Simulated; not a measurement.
# Ni (Fm-3m) as a conductor: channels at the Fermi level, part 3 of 3

Aim: how many channels does Ni (Fm-3m) offer at the Fermi level, and how does that depend on direction?

unnamed code; plane-wave DFT, PBE, PAW files; ballistic transport by layer matching (Landauer), zero bias.

So far, lead conductance per cell (G₀): step 3 (current along the normal of (100)) 1.86.

## Step 7: Current along the normal of (110), with changed settings: output.transmission.temperature = 400.0

A repeat with a changed input, to see how far the result depends on it.

This step: plane-wave DFT, PBE, PAW files; ballistic transport by layer matching (Landauer), zero bias; changed: output.transmission.temperature = 400.0.

System of this step: Ni. It takes space group Fm-3m (No. 225, cubic). Conventional cell: a = 3.524 Å, b = 3.524 Å, c = 3.524 Å, α = 90.00°, β = 90.00°, γ = 90.00°. Nearest to Ni lie 12 Ni at 2.49 Å. built on the (1 1 0) plane.

The input, input.yaml:

```yaml
crystal:
  lattice:
    - [2.491752373, 0.0, 0.0]
    - [0.0, 3.52387, 0.0]
    - [0.0, 0.0, 4.983504746]
  atoms:
    - { symbol: Ni, position: [0.0, 0.0, 0.0] }
    - { symbol: Ni, position: [0.5, 0.5, 0.25] }
    - { symbol: Ni, position: [0.0, 0.0, 0.5] }
    - { symbol: Ni, position: [0.5, 0.5, 0.75] }
hamiltonian:
  xc: pbe
scf:
  occupations: { method: methfessel_paxton, width: 0.1 }
kpoints:
  mp_grid: { grid: [16, 11, 8] }
output:
  transmission:
    leads: [[0, 0]]
    kmesh: [34, 24]
    e_range: [-0.27, 0.27]
    de: 0.036
    temperature: 400.0
```

Launch:

```sh
$ dft run input.yaml --threads 2 --pin off --max-ram 4096MiB --backend cpu --events-out ev --progress --plain --runs-dir out
```

Numbers of over 12 decimals in the logs are rounded to 6 here.

The log of the run:

```text
[...]
Crystal: 4 atoms, lattice volume = 43.758 Å³
Basis set: ecut = 420 eV, 839 PW (Γ)
Bands: 44, of which v1, the nominal top of the filled ones, is band 36 counted from 1 (35 counted from 0)
Symmetry: 32 space group operations
[...]
k-points: 270 of 1408
[...]
SCF iter   1: F=—  HF=-23358.633292 eV  |F-HF|=—  |Δ(HF+E_count)|=         —  Δρ=3.94e-3  dr2=1.00e-3  ethr=1.77e-3  ⟨swp⟩=5.1  Hψ=35850  notcnv=0  defer=192
[...]
SCF iter   6: F=-23358.633298 eV  HF=-23358.633298 eV  |F-HF|=9.46e-10  |Δ(HF+E_count)|=   2.38e-8  S|Δr|=    0.00e0  Δρ=3.58e-6  dr2=2.79e-9  ethr=1.39e-10  ⟨swp⟩=2.6  Hψ=23795  notcnv=0
SCF 1 converged in 6 iterations: F = -23358.633298 eV  dr2 = 2.79e-9
[...]
transmission: 168 of 1638 steps passed
transmission: 329 of 1638 steps passed
[...]
transmission: 1638 of 1638 steps passed
SCF converged after 6 iterations
[...]
Free energy (F): -23358.633298 eV
[...]
Internal energy: -23358.622337 eV  (E = F + TS)
E sigma→0 (E₀):  -23358.630558 eV
Entropy (-TS):   -0.010961 eV (-2.740 meV/atom)
Fermi energy:    17.856415 eV
[...]
--- Band table (eV; the first three rows and the last of 270) ---
  k-point 0: bands = [... 32 lower, 17.1142, 17.1147, 17.8395, 18.0380, 18.0381, 19.2835, 19.2835, 20.3796, ... 4 higher]
  k-point 1: bands = [... 32 lower, 17.1166, 17.2870, 17.7814, 17.7941, 18.0213, 18.5258, 20.3441, 20.7382, ... 4 higher]
  k-point 2: bands = [... 32 lower, 17.1306, 17.2634, 17.4709, 17.6671, 17.9715, 17.9850, 21.5616, 21.7406, ... 4 higher]
  k-point 269: bands = [... 32 lower, 17.7838, 17.7838, 17.7838, 17.7838, 21.4137, 21.4137, 21.4137, 21.4137, ... 4 higher]
--- Transmission ---
  basis      : 79 plane waves across, 7 finite elements along
  points     : 234, standing for a mesh of 34 x 24
[...]
crystal 0  : Ni4, at the sites [0, 0], period 4.9835 Å: whole cells are its period
[...]
filled         : 3.1 meV under the level at which it is neutral
    channels       : 2.410539e0 a spin
[...]
slowest decay  : 0.0461 /Å at (0.2941, 0.5000)
```

The job ended after 4.3 min (2 threads of Intel Xeon 6975P-C (Granite Rapids), shared host; peak memory 0.63 GiB; 8 min of CPU time).

Numbers from this step:

```yaml
free_energy: -23358.6333 eV
energy_at_zero_smearing: -23358.6306 eV
cell_area: 8.781 Å²
ballistic_conductance_of_the_lead: 2.28e15 S/m²
estimated_errors_of_the_lead_s_conductance: 0, 1.4, 1.1 % (band edges, k-mesh, distance from neutral)
lead_conductance_per_cell: 2.583 G₀
```

Per spin. Open channels, zone mean, lead against energy, zero at the Fermi level:

```
energy (eV)  open channels, zone mean, lead
     -0.270                            2.91
     -0.234                            2.98
     -0.198                            3.10
     -0.162                            3.20
     -0.126                            3.25
     -0.090                            3.33
     -0.054                            3.20
     -0.018                            2.89
      0.018                            2.41
      0.054                            1.96
      0.090                            1.69
      0.126                            1.61
      0.162                            1.40
      0.198                            1.02
      0.234                            1.03
      0.270                            1.05
```

Open channels over k1 and k2. At -0.0180 eV from the Fermi level (the log's summary may quote the solved energy on the other side of it).

Ten even steps from '0' (0.00) to '9' (6.00):
```
6865531111133666696666331111135568
9866633311116666666666611113336668
9936663333655563666365556333366639
3963666666665513666315566666666369
3363566666666315666513666666665363
3333556666663335565533366666655333
3336355666633366555663336666553633
3336355566333333353333333665553633
3336355553333333555333333355553633
3336355555333333555333333555553633
6663355555333333555333333555553366
9666355555333333565333333555553666
6663355555333333555333333555553366
3336355555333333555333333555553633
3336355553333333555333333355553633
3336355566333333353333333665553633
3336355666633366555663336666553633
3333556666663335565533366666655333
3363566666666315666513666666665363
3963666666665513666315566666666369
9936663333655563666365556333366639
9866633311116666666666611113336668
6865531111133666696666331111135568
6663300003333366666663333300003366
```
Columns: k1 (b1) from -0.5 to 0.471; rows upwards: k2 (b2) from -0.5 to 0.458.

K parallel (0, 0); listed up to 1.5 Å⁻¹. The Im kz of the slowest decaying states by energy, zero at the Fermi level:

```
energy (eV)  decay 1 (Å⁻¹)  decay 2 (Å⁻¹)  decay 3 (Å⁻¹)  decay 4 (Å⁻¹)
     -0.270          0.626          0.672          0.878           1.27
     -0.234          0.644          0.676          0.885           1.28
     -0.198          0.661          0.680          0.891           1.29
     -0.162          0.678          0.683          0.898           1.29
     -0.126          0.687          0.694          0.904           1.30
     -0.090          0.691          0.709          0.910           1.31
     -0.054          0.695          0.723          0.916           1.32
     -0.018          0.698          0.736          0.922           1.33
      0.018          0.137          0.702          0.750          0.927
      0.054          0.193          0.706          0.762          0.933
      0.090          0.235          0.709          0.774          0.938
      0.126          0.270          0.713          0.786          0.944
      0.162          0.301          0.717          0.797          0.949
      0.198         0.0369          0.156          0.327          0.721
      0.234         0.0652          0.278          0.351          0.724
      0.270         0.0837          0.361          0.374          0.728
```

With the changed settings the ballistic conductance of the lead moves by -1.0 % from the earlier run's 2.3e15 S/m².

## Step 8: Results

| Item | Value |
| --- | --- |
| Sharvin conductance along the normal of (100) | 2.3e15 S/m² |
| Sharvin conductance along the normal of (110) | 2.3e15 S/m² |
| Sharvin conductance along the normal of (111) | 2.3e15 S/m² |
| DOS at the Fermi level per atom | 4.30 states/eV an atom |
| r.m.s. Fermi speed | 1.9e5 m/s |
| resistivity × relaxation time | 1.3e-21 Ω m s |

In words: Ni (Fm-3m) conducts ballistically at 2.3 to 2.3×10¹⁵ S/m², above copper's free-electron value, G0 k_F²/4π = 1.14×10¹⁵ S/m² for k_F = 1.36 Å⁻¹. The mean over these directions is 2.3×10¹⁵ S/m²; for a spherical Fermi surface 3/(4 G/A) would give ρλ = 3.3×10⁻¹⁶ Ω m², and narrow wires want a small ρλ. The best direction conducts 0.55 % more than the worst; with an error estimate of up to 2.3 % on each value, that isn't resolved. This Fermi surface has several sheets, so the spherical formula is a guide alone. With the measured resistivity, 7.2 µΩ cm at 300 K (CRC Handbook of Chemistry and Physics, 84th ed., 2003, Electrical Resistivity of Pure Metals), ρτ gives a relaxation time of 18 fs and a mean free path near 3.4 nm. A ballistic conductance counts channels; it says nothing of how often electrons scatter. The runs have no spin polarisation, although Ni can order magnetically, which would change the channels.

[Logs are printed without paths, hosts, clocks, repeated set-up lines and the standing remarks that a program may print on its own settings, such as how far it seeks lower states.]

[Hosts, paths, dates, database ids (printed as entryN), source tags and the programs' standing remarks are cut or masked in the printed files.]
